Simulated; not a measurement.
# The antisite C_Ca in CaZnC2O6 (R-3) at charge +2

Wanted: the geometry of C_Ca at charge +2 in CaZnC2O6 (R-3), and the states that it brings. We take a cell of 80 host atoms with 1 Ca taken out and 1 C put in.

Method: plane-wave PAW DFT, PBEsol and r2SCAN; relaxation and single points of a defect supercell at fixed charge in a uniform background.

Report form: the programs' logs are mostly left out.

## (1) The structure

The cell holds 80 atoms: 7 Ca, 8 Zn, 17 C and 48 O. Its edges and angles: a = 11.991 Å, b = 11.991 Å, c = 11.991 Å, α = 47.3°, β = 47.3°, γ = 47.3°. It derives from CaZnC2O6 (space group R-3). Nearest the centre at fractional (0.500, 0.500, 0.500): C71 at 0.00 Å, O20 at 2.35 Å, O29 at 2.35 Å, O56 at 2.35 Å, O67 at 2.35 Å, O48 at 2.35 Å, O35 at 2.35 Å, C43 at 3.13 Å. The cell carries charge +2.

Coordinates:

Known beforehand: the electronic dielectric constant, (3.38, 3.38, 2.61), and the static one, (10.54, 10.54, 8.61), from a response run on this crystal (DFPT, PBEsol) at that run's own cell.

The cell's shortest repeat is 9.6 Å.

Spin is on, and the cell's moment is fixed at 2 μB.

## (2) Geometry, PBEsol

Random displacements of about 0.05 Å break the site symmetry at the start, so that the relaxation can reach a distorted minimum if there is one. Forces are taken at one point at (¼, ¼, ¼). The cell holds 2 electrons fewer than the neutral one, with a uniform background that keeps it neutral on the whole. The moment is locked at 2 μB to get this spin state; other moments, where tried, are runs of their own.

A first try with fixed occupations did not converge (89 cycles in all, 5.7 min). This run has a Fermi–Dirac width of 0.01 eV.

qp2_M2.relax_smeared/input.yaml reads:

```yaml
crystal:
  lattice:
    - [2.40485163, 1.38844172, 5.31355129]
    - [-2.40485163, 1.38844172, 5.31355129]
    - [0.0, -2.77688349, 5.31355127]
  atoms:
    - { symbol: Ca, position: [0.0, 0.0, 0.0] }
    - { symbol: Zn, position: [0.5, 0.5, 0.5] }
    - { symbol: C, position: [0.75772416, 0.75772416, 0.75772416] }
    - { symbol: C, position: [0.24227584, 0.24227584, 0.24227584] }
    - { symbol: O, position: [0.73051136, 0.03638481, 0.50192049] }
    - { symbol: O, position: [0.50192049, 0.73051136, 0.03638481] }
    - { symbol: O, position: [0.03638481, 0.50192049, 0.73051136] }
    - { symbol: O, position: [0.26948864, 0.96361519, 0.49807951] }
    - { symbol: O, position: [0.49807951, 0.26948864, 0.96361519] }
    - { symbol: O, position: [0.96361519, 0.49807951, 0.26948864] }
  supercell: [2, 2, 2]
  defects: [{ substitution: { at: 70, symbol: C } }]
total_charge: 2
basis:
  ecutwfc: 420
  xc_grid: 2
hamiltonian:
  xc: pbesol
kpoints:
  mp_grid: { grid: [1, 1, 1], shift: [0.25, 0.25, 0.25] }
magnetization:
  spin_polarized: true
  initial_magnetization: 2
  spin_locking: { lock_magnetization: hard }
scf:
  occupations: { method: fermi_dirac, width: 0.01 }
  max_iter: 60
output:
  forces: true
  charged_corrections: { epsilon: [3.38, 3.38, 2.61], static_epsilon: [10.54, 10.54, 8.61] }
relax:
  f_tol: 0.02
  max_steps: 80
  random_displacement: { amplitude: 0.05, seed: 5490 }
checkpoint:
  write: "../qp2_M2.relax_smeared.run"
  compress: false
  write_wavefunctions: true
  write_every: 100000
```

Started as:

```sh
$ dft run input.yaml --threads 4 --pin off --max-ram 7536MiB --backend cpu --events-out ev --progress --plain --runs-dir out
```

It took 35 min on 4 threads of Arm Neoverse N1, shared host; peak memory 3.6 GiB.

Step by step (22 of 23):

```
step  energy less that of the first step (eV)  largest force component (eV/Å)
   1                                   0.0000                          4.9502
   2                                  -1.5736                          2.8311
   3                                  -3.4013                          2.2111
   4                                  -4.2687                          2.3338
   5                                  -5.2451                          3.5499
   6                                  -5.8356                          5.1907
   7                                  -6.8607                          2.5033
   8                                  -7.4186                          1.4939
   9                                  -7.8282                          1.3339
  10                                  -7.8775                          1.2069
  11                                  -8.0975                          0.5505
  13                                  -8.1436                          0.3604
  14                                  -8.1575                          0.1797
  15                                  -8.1510                          0.1514
  16                                  -8.1253                          0.7443
  17                                  -8.1729                          0.0657
  18                                  -8.1736                          0.0929
  19                                  -8.1756                          0.0588
  20                                  -8.1736                          0.0629
  21                                  -8.1761                          0.0534
  22                                  -8.1757                          0.0408
  23                                  -8.1765                          0.0184
```

Relaxation steps 12, 15, 16, 20, 22 were tried and not accepted.

The atoms that moved most (Å, from the sites as typed, ahead of the random displacement, the mean shift of all atoms taken out):

```
atom      dx      dy      dz  length
 C71   0.749  -0.587   0.327   1.006
 O35   0.558   0.344  -0.457   0.800
 O20   0.108   0.175   0.681   0.711
 O65  -0.291  -0.223  -0.285   0.464
 O56  -0.127  -0.289  -0.281   0.423
  O6  -0.056   0.394  -0.049   0.400
 C43  -0.206  -0.099  -0.285   0.365
 C54   0.144   0.132   0.296   0.355
```

The largest force component ends at 0.0184 eV/Å, within the tolerance of 0.02 eV/Å. The energy fell by 8.18 eV, counted from the randomly displaced start.

Neighbours of C71 at the end:

```
atom  distance (Å)
 O35         1.375
 O56         1.379
 O20         1.387
 C13         2.343
 C54         2.426
 C43         2.516
 O57         2.615
 O49         2.884
```

Among the atoms that came to bonding distance: O20–C71 1.39 Å (from 2.35); O35–C71 1.37 Å (from 2.35); O56–C71 1.38 Å (from 2.35).

## (3) Levels and charges at this geometry

Defect states can disperse in a cell of this size, so the energy is taken again at a 2×2×2 shifted mesh, on the relaxed structure. This run also reports how far each state near the gap is spread, and the spin density at the nuclei.

The sampling is now a 2×2×2 shifted mesh.

qp2_M2.point/input.yaml reads:

```yaml
crystal:
  checkpoint: "../qp2_M2.relax_smeared.run"
  host: checkpoint
total_charge: 2
basis:
  ecutwfc: 420
  xc_grid: 2
hamiltonian:
  xc: pbesol
kpoints:
  mp_grid: { grid: [2, 2, 2], shift: [0.5, 0.5, 0.5] }
magnetization:
  spin_polarized: true
  initial_magnetization: 2
  spin_locking: { lock_magnetization: hard }
scf:
  occupations: { method: fermi_dirac, width: 0.01 }
  max_iter: 60
output:
  forces: true
  eigenvalues: true
  charged_corrections:
    epsilon: [3.38, 3.38, 2.61]
    static_epsilon: [10.54, 10.54, 8.61]
    defect_position: [0.5, 0.5, 0.5]
  eigenstates: { localisation: true }
  populations: true
  efg: {}
checkpoint:
  read: "../qp2_M2.relax_smeared.run"
  write: "../qp2_M2.point.run"
  compress: false
  write_wavefunctions: false
  write_every: 100000
```

Elapsed: 9.7 min, on 4 threads; peak memory 5.8 GiB; 36 min of CPU time.

Under PBEsol at a 2×2×2 shifted mesh the largest force component on this structure is 0.05 eV/Å.

From eigenstates.tsv, first k-point; energies on the run's zero. The participation number counts the atoms that a state is spread over, of 80; bands count from 0.

```
spin  band  energy (eV)  occupation  participation  largest share on  share
down   252        4.855        1.00           24.0                O8   0.09
down   253        4.875        1.00           27.1               O67   0.08
down   254        5.048        1.00           13.6               O59   0.12
down   255        5.095        1.00           20.4               O67   0.12
down   256        5.154        1.00           10.7               O75   0.17
down   257        5.275        0.97           18.7               O67   0.12
down   258        5.364        0.01           22.3               O50   0.08
down   259        5.402        0.00           12.4               O29   0.16
down   260        8.375        0.00            3.1               C71   0.55
down   261        9.367        0.00           34.7               C43   0.07
down   262        9.683        0.00           42.2              Zn12   0.06
  up   255        5.065        1.00           22.8               O67   0.11
  up   256        5.122        1.00           12.1               O46   0.16
  up   257        5.202        1.00           20.5               O48   0.10
  up   258        5.215        1.00           31.2               O15   0.06
  up   259        5.287        1.00           21.6               O67   0.09
  up   260        6.521        1.00            3.6               C71   0.49
  up   261        9.356        0.00           34.8               C43   0.07
  up   262        9.649        0.00           41.9              Zn12   0.06
  up   263        9.914        0.00           10.3               C54   0.25
  up   264       10.088        0.00            9.4               C13   0.27
  up   265       10.223        0.00           30.2               C43   0.11
```

Löwdin populations of the atoms near the centre, and their excess over far atoms of the same element, which can also hold differences between inequivalent host sites (the log counts sites from 0):

```
atom  distance from the centre (Å)  electrons  excess
 C71                          1.01      3.470   0.174
 O35                          1.69      6.257  -0.380
 O20                          1.95      6.268  -0.369
 O56                          2.08      6.325  -0.313
 O29                          2.44      6.499  -0.138
 O48                          2.49      6.499  -0.139
 O67                          2.63      6.564  -0.074
 C43                          2.81      3.276  -0.020
```

The largest moments in the atoms' spheres: C71 0.28, O48 0.07, O29 0.07, O20 0.06, O79 0.05, O30 0.05 μB.

Isotropic hyperfine couplings from the contact spin densities (Fermi contact term with core polarisation, no dipolar part), the largest:

```
atom  isotope  distance from the centre (Å)  contact spin density (e/Å³)  A (MHz)
 C71      13C                          1.01                         3.13    260.7
 O35      17O                          1.69                         1.22    -55.0
 C13      13C                          2.97                        0.327     27.3
 O20      17O                          1.95                        0.349    -15.7
 C43      13C                          2.81                        0.107      8.9
Zn22     67Zn                          3.82                       -0.322     -6.7
 O48      17O                          2.49                        0.121     -5.5
 C64      13C                          3.18                      -0.0485     -4.0
 C34      13C                          3.16                      -0.0470     -3.9
Zn52     67Zn                          4.06                        0.159      3.3
```

## (4) Single point on the relaxed structure, r2SCAN

r2SCAN on the same structure is run to see how far the result rests on the functional, though not on the errors that semilocal functionals share; the sampling changes too, to one point at (¼, ¼, ¼), so differences hold both changes. This run also reports how far each state near the gap is spread, and the spin density at the nuclei.

The sampling is now one point at (¼, ¼, ¼).

qp2_M2.r2scan/input.yaml reads:

```yaml
crystal:
  checkpoint: "../qp2_M2.relax_smeared.run"
  host: checkpoint
total_charge: 2
basis:
  ecutwfc: 500
  xc_grid: 2
hamiltonian:
  xc: r2scan
kpoints:
  mp_grid: { grid: [1, 1, 1], shift: [0.25, 0.25, 0.25] }
magnetization:
  spin_polarized: true
  initial_magnetization: 2
  spin_locking: { lock_magnetization: hard }
scf:
  occupations: { method: fermi_dirac, width: 0.01 }
  max_iter: 60
output:
  forces: true
  eigenvalues: true
  charged_corrections:
    epsilon: [3.38, 3.38, 2.61]
    static_epsilon: [10.54, 10.54, 8.61]
    defect_position: [0.5, 0.5, 0.5]
  eigenstates: { localisation: true }
  populations: true
  efg: {}
  band_densities: [{ bands: [v1, v1] }, { bands: [c1, c1] }]
  write_density: true
  write_potential: true
  volumetric_format: npy
checkpoint:
  write: "../qp2_M2.r2scan.run"
  compress: false
  write_wavefunctions: false
  write_every: 100000
```

Run time: 5.1 min. Hardware: 4 threads; peak memory 4.4 GiB; 20 min of CPU time.

Under r2SCAN at one point at (¼, ¼, ¼) the largest force component on this structure is 0.44 eV/Å, so it isn't at rest in these settings.

The largest moments in the atoms' spheres: C71 0.31, O48 0.09, O29 0.09, O79 0.06, O20 0.06, O80 0.05 μB.

Isotropic hyperfine couplings from the contact spin densities (Fermi contact term with core polarisation, no dipolar part), the largest:

```
atom  isotope  distance from the centre (Å)  contact spin density (e/Å³)  A (MHz)
 C71      13C                          1.01                         3.86    321.3
 O35      17O                          1.69                         1.31    -58.8
 C13      13C                          2.97                        0.367     30.6
 O20      17O                          1.95                        0.495    -22.2
 O48      17O                          2.49                        0.210     -9.4
```

Spin density in the bc plane at fractional x = 0.500, through the centre, with atoms of O and Ca and C within 0.45 Å of it.

Ten even steps from '0' (-0.01 e/Å³) to '9' (0.55 e/Å³), each cell a mean:
```
0000000000000000000000000000000000
0000000000000000000000000000000000
0000000000000000000000000000000000
0000000000000000000000000000000000
0000000000000000000000000000000000
0000000000000000000000000000000000
0000000000000000000000000000000000
0000000010000000000000000000000000
0000000001100000000000000000000000
0000000000210144100000000000000000
0000000000000059720000000000000000
0000000000000013531000000000000000
0000000000000000111000000000000000
0000000000000000000000000000000000
0000000000000000000000000000000000
0000000000000000000000000000000000
0000000000000000000000000000000000
0000000000000000000000000000000000
0000000000000000000000000000000000
0000000000000000000000010000000000
0000000000000000000000001000000000
0000000000000000000000000220000000
0000000000000000000000000010000000
0000000000000000000000000000000000
```
Columns run along b (12.0 Å), rows up along c (12.0 Å). Atoms in or near the plane, at fractional coordinates: O at (0.26, 0.13), O at (0.27, 0.63), O at (0.74, 0.13), O at (0.74, 0.64), Ca at (0.98, 0.03), O at (0.25, 0.38), Ca at (0.00, 0.51), O at (0.22, 0.88), Ca at (0.51, 0.99), O at (0.79, 0.33), C at (0.40, 0.58), O at (0.76, 0.86).

## (5) Results

| Item | Value |
| --- | --- |
| charge | +2 |
| total moment | 2.00 μB, locked in the input |
| energy over the lowest state of this charge, uncorrected | 2.48 eV |
| energy gained in the first finished relaxation of this state as set up | 8.18 eV, from the randomly displaced start |
| largest displacement from the ideal sites (PBEsol) | 1.01 Å |
| neighbours of C71 (PBEsol) | O 1.37, O 1.38, O 1.39, C 2.34, C 2.43, C 2.52 Å |
| move of C71 off its site | 1.01 Å |
| states at the filling edge (PBEsol, 2×2×2 shifted mesh) | filled in part |
| states at the filling edge (r2SCAN, one point at (¼, ¼, ¼)) | filled in part |

At charge +2 the cell relaxes by 8.18 eV from its start (a figure that depends in part on that start) in its first finished relaxation; after the last one (PBEsol) atoms stand up to 1.01 Å from the ideal sites. Another run of this charge, with another spin or start, lies 2.48 eV lower under PBEsol at a 2×2×2 shifted mesh, so this is not the ground state. The energy fell by 8.176 eV from the randomly displaced start; against the sites as typed, C71 ends farthest off, by 1.01 Å, once the mean shift is taken out. C71 ends 1.01 Å from where it was put, so the defect's name tells the start alone. Under PBEsol at a 2×2×2 shifted mesh, some levels at the filling edge are filled in part, under a smearing of 0.01 eV. Under r2SCAN at one point at (¼, ¼, ¼), some levels at the filling edge are filled in part, under a smearing of 0.01 eV. Fixed occupations did not converge here, and a width of 0.01 eV did. What this leaves open (PBEsol results): PBEsol makes the gap too small and tends to spread out bound carriers.

[Logs are printed without paths, hosts, clocks, repeated set-up lines and the standing remarks that a program may print on its own settings, such as how far it seeks lower states.]

[Hosts, paths, dates, database ids (printed as entryN), source tags and the programs' standing remarks are cut or masked in the printed files.]

[A defect's name tells the site on which it was built; relaxed atoms can leave that site.]

[For some hosts the program warned that the k-mesh of the response run may be too coarse for force constants and the static dielectric constant; such warnings are not shown here.]
